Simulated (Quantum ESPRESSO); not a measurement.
# FeAs (Westerveldite): parallel and opposed starts

Aim: find out which collinear order of FeAs (Westerveldite) costs least.

Method: PBE; plane waves with GBRV 1.5 PBE potentials, no spin-orbit coupling, in Quantum ESPRESSO 7.5.

Experimental background.

“The interplay between magnetism, structure, and strong electron-phonon coupling in binary FeAs under pressure” (2010, arxiv:1012.1391) quotes from earlier work for FeAs, orthorhombic MnP-type (high-quality samples, literature value): moment (Fe moment in the incommensurate spin-density-wave state) 0.5 μB [Literature value for a non-collinear incommensurate spin-density wave; moment is …].

Report form: the programs' logs are mostly left out.

The database entry behind the starting cell differs from later determinations by our own check (old inner coordinates), so it need not match the best structure at ambient conditions.

## 1. The structure

The structure is orthorhombic, space group Pnma (No. 62). Conventional cell: a = 5.439 Å, b = 3.373 Å, c = 6.028 Å, α = 90.00°, β = 90.00°, γ = 90.00°. Fe has 6 As at 2.34 to 2.57 Å nearest. Nearest to As lie 6 Fe at 2.34 to 2.57 Å. Farther neighbours are not listed.

Coordinates:

```cif
data_structure
_symmetry_space_group_name_H-M 'Pnma'
_symmetry_Int_Tables_number 62
_cell_length_a 5.4390
_cell_length_b 3.3730
_cell_length_c 6.0280
_cell_angle_alpha 90.000
_cell_angle_beta 90.000
_cell_angle_gamma 90.000
_cell_volume 110.59
loop_
_atom_site_label
_atom_site_type_symbol
_atom_site_symmetry_multiplicity
_atom_site_Wyckoff_symbol
_atom_site_fract_x
_atom_site_fract_y
_atom_site_fract_z
_atom_site_occupancy
Fe1 Fe 4 c 0.99000 0.75000 0.19000 1
As1 As 4 c 0.80000 0.75000 0.58000 1
```

The cell comes from the Crystallography Open Database.

## 2. Run 1 (ferro ++++)

The signs are those of the starting moments on the seeded atoms, the atoms that are given a moment.

pw.in

```
&CONTROL
  calculation = 'scf'
  prefix = 'pwscf'
  outdir = './tmp'
  pseudo_dir = './pseudo'
  disk_io = 'nowf'
/
&SYSTEM
  ibrav = 0
  celldm(1) = 8
  nat = 8
  ntyp = 2
  ecutwfc = 40
  ecutrho = 280
  nbnd = 60
  occupations = 'smearing'
  smearing = 'fd'
  degauss = 0.00367493
  nspin = 2
  starting_magnetization(1) = 0.175
  starting_magnetization(2) = 0
/
&ELECTRONS
  conv_thr = 1.6d-08
  electron_maxstep = 150
  mixing_beta = 0.3
/
ATOMIC_SPECIES
Fe     55.8450 fe_pbe_v1.5.uspp.F.UPF
As     74.9216 as_pbe_v1.uspp.F.UPF
CELL_PARAMETERS alat
   1.2847775489799    0.0000000000000    0.0000000000000
   0.0000000000000    0.7967557772953    0.0000000000000
   0.0000000000000    0.0000000000000    1.4239086349055
ATOMIC_POSITIONS crystal
Fe      0.9900000000    0.7500000000    0.1900000000
Fe      0.0100000000    0.2500000000    0.8100000000
Fe      0.5100000000    0.2500000000    0.6900000000
Fe      0.4900000000    0.7500000000    0.3100000000
As      0.8000000000    0.7500000000    0.5800000000
As      0.2000000000    0.2500000000    0.4200000000
As      0.7000000000    0.2500000000    0.0800000000
As      0.3000000000    0.7500000000    0.9200000000
K_POINTS automatic
6 10 6 0 0 0
```

Started as:

```bash
$ OMP_NUM_THREADS=1 mpirun -n 4 pw.x -nk 4 -in pw.in > pw.out
```

The job ended after 3.2 min (4 MPI ranks of Intel Xeon 6975P-C (Granite Rapids), shared host; peak memory 1 GiB; 13 min of CPU time).

Spin moment in the atom's sphere by atom:

```tsv
atom	spin moment in the atom's sphere (μB)
Fe1	0.833
Fe2	0.833
Fe3	0.833
Fe4	0.833
As5	-0.041
As6	-0.041
As7	-0.041
As8	-0.041
```

This step gave:

```
smearing term TS       : 0.06721 eV
magnetization          : 3.069 μB
absolute magnetization : 3.824 μB
final state            : ferromagnetic
```

Spin density in the ac plane at fractional y = 0.250, with atoms of Fe and As within 0.2 Å of it.

Ten even steps from '_' (0.0 e/Å³) to '@' (1.6 e/Å³), each cell a mean:
```
______________________________
::::________________________..
@@++______________________..++
**::________..--..________..**
..__________--@@##..________..
____________..==**..__________
________________..____________
______________________________
______________________________
______________________________
______________________________
______________________________
______________________________
______________________________
______________________________
______________________________
```
Columns run along a (5.4 Å), rows up along c (6.0 Å). Atoms in or near the plane, at fractional coordinates: Fe at (0.01, 0.81), Fe at (0.51, 0.69), As at (0.20, 0.42), As at (0.70, 0.08).

Valence density in the ac plane at fractional y = 0.250, with atoms of Fe and As within 0.2 Å of it. It is the smooth field of the valence electrons, not physical close to the nuclei.

Values in e/Å³, 16 rows by 15 columns, each cell a mean:
```
 1  1  0  0  0  0  0  0  0  1  1  1  1  0  1
 9  3  1  0  0  0  0  0  0  0  0  0  0  1  5
23 13  1  0  0  0  0  1  1  0  0  0  0  2 17
20  9  1  0  0  0  2  9  8  2  0  0  0  2 12
 3  1  0  0  0  1  7 23 22  4  1  0  0  1  2
 0  0  0  0  0  1  4 17 15  3  0  0  0  0  0
 0  0  0  1  0  1  1  2  2  1  0  0  0  0  0
 0  1  0  0  1  1  0  0  0  0  0  0  0  0  0
 0  0  0  1  0  1  0  0  0  0  0  0  0  0  0
 0  0  0  1  0  1  0  0  0  0  0  0  0  0  0
 0  1  0  0  1  0  0  0  0  0  0  0  0  0  0
 0  0  0  0  0  0  0  0  0  0  0  0  0  0  0
 0  0  0  0  0  0  0  0  0  1  1  0  0  0  0
 0  0  0  0  0  0  0  0  0  0  0  0  1  0  0
 0  0  0  0  0  0  0  0  1  0  2  1  0  0  0
 0  0  0  0  0  0  0  0  0  0  0  0  1  0  0
```
Columns run along a (5.4 Å), rows up along c (6.0 Å). Atoms in or near the plane, at fractional coordinates: Fe at (0.01, 0.81), Fe at (0.51, 0.69), As at (0.20, 0.42), As at (0.70, 0.08).

## 3. Run 2 (antiferro ++−−)

Changes to pw.in since step 2:

```diff
@@ -11,6 +11,6 @@
   nat = 8
-  ntyp = 2
+  ntyp = 3
   ecutwfc = 40
   ecutrho = 280
-  nbnd = 60
+  nbnd = 55
   occupations = 'smearing'
@@ -20,3 +20,4 @@
   starting_magnetization(1) = 0.175
-  starting_magnetization(2) = 0
+  starting_magnetization(2) = -0.175
+  starting_magnetization(3) = 0
 /
@@ -28,3 +29,4 @@
 ATOMIC_SPECIES
-Fe     55.8450 fe_pbe_v1.5.uspp.F.UPF
+Fe1    55.8450 fe_pbe_v1.5.uspp.F.UPF
+Fe2    55.8450 fe_pbe_v1.5.uspp.F.UPF
 As     74.9216 as_pbe_v1.uspp.F.UPF
@@ -35,6 +37,6 @@
 ATOMIC_POSITIONS crystal
-Fe      0.9900000000    0.7500000000    0.1900000000
-Fe      0.0100000000    0.2500000000    0.8100000000
-Fe      0.5100000000    0.2500000000    0.6900000000
-Fe      0.4900000000    0.7500000000    0.3100000000
+Fe1     0.9900000000    0.7500000000    0.1900000000
+Fe1     0.0100000000    0.2500000000    0.8100000000
+Fe2     0.5100000000    0.2500000000    0.6900000000
+Fe2     0.4900000000    0.7500000000    0.3100000000
 As      0.8000000000    0.7500000000    0.5800000000
```

Run time: 3 min. Hardware: 4 MPI ranks; peak memory 1.2 GiB.

Spin moment in the atom's sphere by atom:

```tsv
atom	spin moment in the atom's sphere (μB)
Fe1	1.13
Fe2	1.13
Fe3	-1.13
Fe4	-1.13
As5	0.00
As6	0.00
As7	0.00
As8	0.00
```

Read from the output:

| Item | Value |
| --- | --- |
| smearing term TS | 0.03477 eV |
| magnetization | 0 μB |
| absolute magnetization | 4.997 μB |
| final state | antiferromagnetic |

Spin density in the ac plane at fractional y = 0.250, with atoms of Fe and As within 0.2 Å of it.

Values in e/Å³, 16 rows by 15 columns, each cell a mean:
```
 0.1  0.1  0.0  0.0  0.0  0.0  0.0  0.0  0.0  0.0  0.0  0.0  0.0  0.0  0.0
 0.6  0.4  0.1  0.0  0.0  0.0  0.0  0.0  0.0  0.0  0.0  0.0  0.0  0.1  0.3
 2.2  1.0  0.2  0.0  0.0  0.0  0.0 -0.1 -0.1  0.0  0.0  0.0  0.0  0.2  1.1
 1.5  0.5  0.1  0.0  0.0 -0.1 -0.3 -0.8 -0.5 -0.1  0.0  0.0  0.0  0.2  1.1
 0.2  0.1  0.0  0.0  0.0 -0.1 -0.6 -2.1 -1.6 -0.4 -0.1  0.0  0.0  0.1  0.2
 0.0  0.0  0.0  0.0  0.0  0.0 -0.3 -1.1 -1.3 -0.3 -0.1  0.0  0.0  0.0  0.0
 0.0  0.0  0.0  0.0  0.0  0.0 -0.1 -0.2 -0.2 -0.1  0.0  0.0  0.0  0.0  0.0
 0.0  0.0  0.0  0.0  0.0  0.0  0.0  0.0  0.0  0.0  0.0  0.0  0.0  0.0  0.0
 0.0  0.0  0.0  0.0  0.0  0.0  0.0  0.0  0.0  0.0  0.0  0.0  0.0  0.0  0.0
 0.0  0.0  0.0  0.0  0.0  0.0  0.0  0.0  0.0  0.0  0.0  0.0  0.0  0.0  0.0
 0.0  0.0  0.0  0.0  0.0  0.0  0.0  0.0  0.0  0.0  0.0  0.0  0.0  0.0  0.0
 0.0  0.0  0.0  0.0  0.0  0.0  0.0  0.0  0.0  0.0  0.0  0.0  0.0  0.0  0.0
 0.0  0.0  0.0  0.0  0.0  0.0  0.0  0.0  0.0  0.0  0.0  0.0  0.0  0.0  0.0
 0.0  0.0  0.0  0.0  0.0  0.0  0.0  0.0  0.0  0.0  0.0  0.0  0.0  0.0  0.0
 0.0  0.0  0.0  0.0  0.0  0.0  0.0  0.0  0.0  0.0  0.0  0.0  0.0  0.0  0.0
 0.0  0.0  0.0  0.0  0.0  0.0  0.0  0.0  0.0  0.0  0.0  0.0  0.0  0.0  0.0
```
Columns run along a (5.4 Å), rows up along c (6.0 Å). Atoms in or near the plane, at fractional coordinates: Fe at (0.01, 0.81), Fe at (0.51, 0.69), As at (0.20, 0.42), As at (0.70, 0.08).

Valence density in the ac plane at fractional y = 0.250, with atoms of Fe and As within 0.2 Å of it. It is the smooth field of the valence electrons, not physical close to the nuclei.

Values in e/Å³, 16 rows by 15 columns, each cell a mean:
```
 1  1  0  0  0  0  0  0  0  1  1  1  1  1  1
 9  4  1  0  0  0  0  0  0  0  0  0  0  1  5
23 13  1  0  0  0  0  1  1  0  0  0  0  2 17
20  9  1  0  0  0  2  9  8  2  0  0  0  2 12
 3  1  0  0  0  1  7 23 22  4  0  0  0  1  2
 0  0  0  0  0  1  4 17 15  3  0  0  0  0  0
 0  0  0  1  0  1  1  2  2  1  0  0  0  0  0
 0  1  0  0  1  1  0  0  0  0  0  0  0  0  0
 0  0  0  1  0  1  0  0  0  0  0  0  0  0  0
 0  0  0  1  0  1  0  0  0  0  0  0  0  0  0
 0  1  0  0  1  0  0  0  0  0  0  0  0  0  0
 0  0  0  0  0  0  0  0  0  0  0  0  0  0  0
 0  0  0  0  0  0  0  0  0  1  1  0  0  0  0
 0  0  0  0  0  0  0  0  0  0  0  0  1  0  0
 0  0  0  0  0  0  0  0  0  0  2  1  0  0  0
 0  0  0  0  0  0  0  0  0  0  0  0  1  0  0
```
Columns run along a (5.4 Å), rows up along c (6.0 Å). Atoms in or near the plane, at fractional coordinates: Fe at (0.01, 0.81), Fe at (0.51, 0.69), As at (0.20, 0.42), As at (0.70, 0.08).

## 4. Start 3: antiferro +−+−

Changes to pw.in since step 3:

```diff
@@ -38,4 +38,4 @@
 Fe1     0.9900000000    0.7500000000    0.1900000000
-Fe1     0.0100000000    0.2500000000    0.8100000000
-Fe2     0.5100000000    0.2500000000    0.6900000000
+Fe2     0.0100000000    0.2500000000    0.8100000000
+Fe1     0.5100000000    0.2500000000    0.6900000000
 Fe2     0.4900000000    0.7500000000    0.3100000000
```

Elapsed: 2.6 min, on 4 MPI ranks; peak memory 0.98 GiB; 10 min of CPU time.

Spin moment in the atom's sphere by atom:

```tsv
atom	spin moment in the atom's sphere (μB)
Fe1	1.36
Fe2	-1.36
Fe3	1.36
Fe4	-1.36
As5	-0.01
As6	0.01
As7	-0.01
As8	0.01
```

This step gave:

| Item | Value |
| --- | --- |
| smearing term TS | 0.02593 eV |
| magnetization | 0 μB |
| absolute magnetization | 6.026 μB |
| final state | antiferromagnetic |

## 5. Start 4: antiferro +−−+

Changes to pw.in since step 4:

```diff
@@ -39,4 +39,4 @@
 Fe2     0.0100000000    0.2500000000    0.8100000000
-Fe1     0.5100000000    0.2500000000    0.6900000000
-Fe2     0.4900000000    0.7500000000    0.3100000000
+Fe2     0.5100000000    0.2500000000    0.6900000000
+Fe1     0.4900000000    0.7500000000    0.3100000000
 As      0.8000000000    0.7500000000    0.5800000000
```

Wall time 2.5 min (4 MPI ranks); peak memory 1.1 GiB; 9.9 min of CPU time.

Read from the output:

- smearing term TS: 0.03330 eV
- magnetization: 0 μB
- absolute magnetization: 5.25 μB
- final state: antiferromagnetic
- largest moment: 1.175 μB

## 6. Start 5: ferri +++−

Changes to pw.in since step 5:

```diff
@@ -14,3 +14,3 @@
   ecutrho = 280
-  nbnd = 55
+  nbnd = 57
   occupations = 'smearing'
@@ -38,5 +38,5 @@
 Fe1     0.9900000000    0.7500000000    0.1900000000
-Fe2     0.0100000000    0.2500000000    0.8100000000
-Fe2     0.5100000000    0.2500000000    0.6900000000
-Fe1     0.4900000000    0.7500000000    0.3100000000
+Fe1     0.0100000000    0.2500000000    0.8100000000
+Fe1     0.5100000000    0.2500000000    0.6900000000
+Fe2     0.4900000000    0.7500000000    0.3100000000
 As      0.8000000000    0.7500000000    0.5800000000
```

Elapsed: 5.3 min, on 4 MPI ranks; peak memory 1.2 GiB.

Read from the output:

```
smearing term TS       : 0.04088 eV
magnetization          : 1.397 μB
absolute magnetization : 4.875 μB
final state            : ferrimagnetic
largest moment         : 1.410 μB
```

## 7. Run 6, typed as no spin polarisation

pw.in

```
&CONTROL
  calculation = 'scf'
  prefix = 'pwscf'
  outdir = './tmp'
  pseudo_dir = './pseudo'
  disk_io = 'nowf'
/
&SYSTEM
  ibrav = 0
  celldm(1) = 8
  nat = 8
  ntyp = 2
  ecutwfc = 40
  ecutrho = 280
  nbnd = 55
  occupations = 'smearing'
  smearing = 'fd'
  degauss = 0.00367493
/
&ELECTRONS
  conv_thr = 1.6d-08
  electron_maxstep = 150
  mixing_beta = 0.3
/
ATOMIC_SPECIES
Fe     55.8450 fe_pbe_v1.5.uspp.F.UPF
As     74.9216 as_pbe_v1.uspp.F.UPF
CELL_PARAMETERS alat
   1.2847775489799    0.0000000000000    0.0000000000000
   0.0000000000000    0.7967557772953    0.0000000000000
   0.0000000000000    0.0000000000000    1.4239086349055
ATOMIC_POSITIONS crystal
Fe      0.9900000000    0.7500000000    0.1900000000
Fe      0.0100000000    0.2500000000    0.8100000000
Fe      0.5100000000    0.2500000000    0.6900000000
Fe      0.4900000000    0.7500000000    0.3100000000
As      0.8000000000    0.7500000000    0.5800000000
As      0.2000000000    0.2500000000    0.4200000000
As      0.7000000000    0.2500000000    0.0800000000
As      0.3000000000    0.7500000000    0.9200000000
K_POINTS automatic
6 10 6 0 0 0
```

Wall time 54 s (4 MPI ranks); peak memory 0.71 GiB; 3.6 min of CPU time.

Read from the output:

| Property | Result |
| --- | --- |
| smearing term TS | 0.1035 eV |
| final state | non-magnetic (no spin polarisation) |

## 8. Ranking

An order is kept where moments of 0.15 μB or more survive with the typed signs; meshes match where a doubled cell samples the same k points as the first cell.

Ferrimagnetic means that a moment over 0.15 μB on a transition or rare-earth metal, induced ones included, opposes the net moment. Orders:

```tsv
start	final state	typed order kept	energy over the lowest (meV a seeded atom)	largest site moment (μB)	net moment (μB a cell of the first run)	mesh matched	CPU time (s)
ferro ++++	ferromagnetic	yes	39.92	0.8331	3.069	yes	761.2
antiferro ++--	antiferromagnetic	yes	15.61	1.125	0	yes	721.8
antiferro +-+-	antiferromagnetic	yes	0	1.355	0	yes	614.3
antiferro +--+	antiferromagnetic	yes	10.63	1.175	0	yes	592.9
ferri +++-	ferrimagnetic	yes	18.49	1.41	1.397	yes	1266
no spin polarisation	non-magnetic	-	83.11	0	0	yes	216.6
```

## 9. Outcome

```
lowest state found      : antiferromagnetic (from antiferro +-+-)
largest site moment     : 1.36 μB
next state with moments : antiferromagnetic, 10.6 meV a seeded atom higher
state without moments   : 83.1 meV a seeded atom higher
```

In words: The smearing terms TS of the orders run from 6.5 to 17 meV a seeded atom, so the differences would change at a smaller width: an order with a larger TS is lowered more by the smearing. Only these 6 starts were compared; other wavevectors, canted and longer-period orders were not. A computed site moment is spin alone and hangs on the region that is counted: the program's spheres do not touch and miss the tail of the moment. Measured moments hold any orbital part as well, and belong to the order of the sample, which need not be the order of this run.

Comparison with the measured values:

| quantity | measured | in the sphere |
| --- | --- | --- |
| moment (Fe) (μB) | 0.5 | 1.36 (+171.0 %) |

Measured values from arxiv:1012.1391 (2010).

**Verdict.** The moment is off by +171.0 %. No cell relaxation is part of this session.

[Logs and program files are shortened in this print: banners, set-up blocks, solver, clock and traceback lines can be left out without a mark of their own.]

[Logs are printed without paths, hosts, clocks, repeated set-up lines and the standing remarks that a program may print on its own settings, such as how far it seeks lower states.]

[Hosts, paths, dates, database ids (printed as entryN), source tags and the programs' standing remarks are cut or masked in the printed files.]

[Where a cell is said to come from a database of computed structures, the database is the Materials Project.]
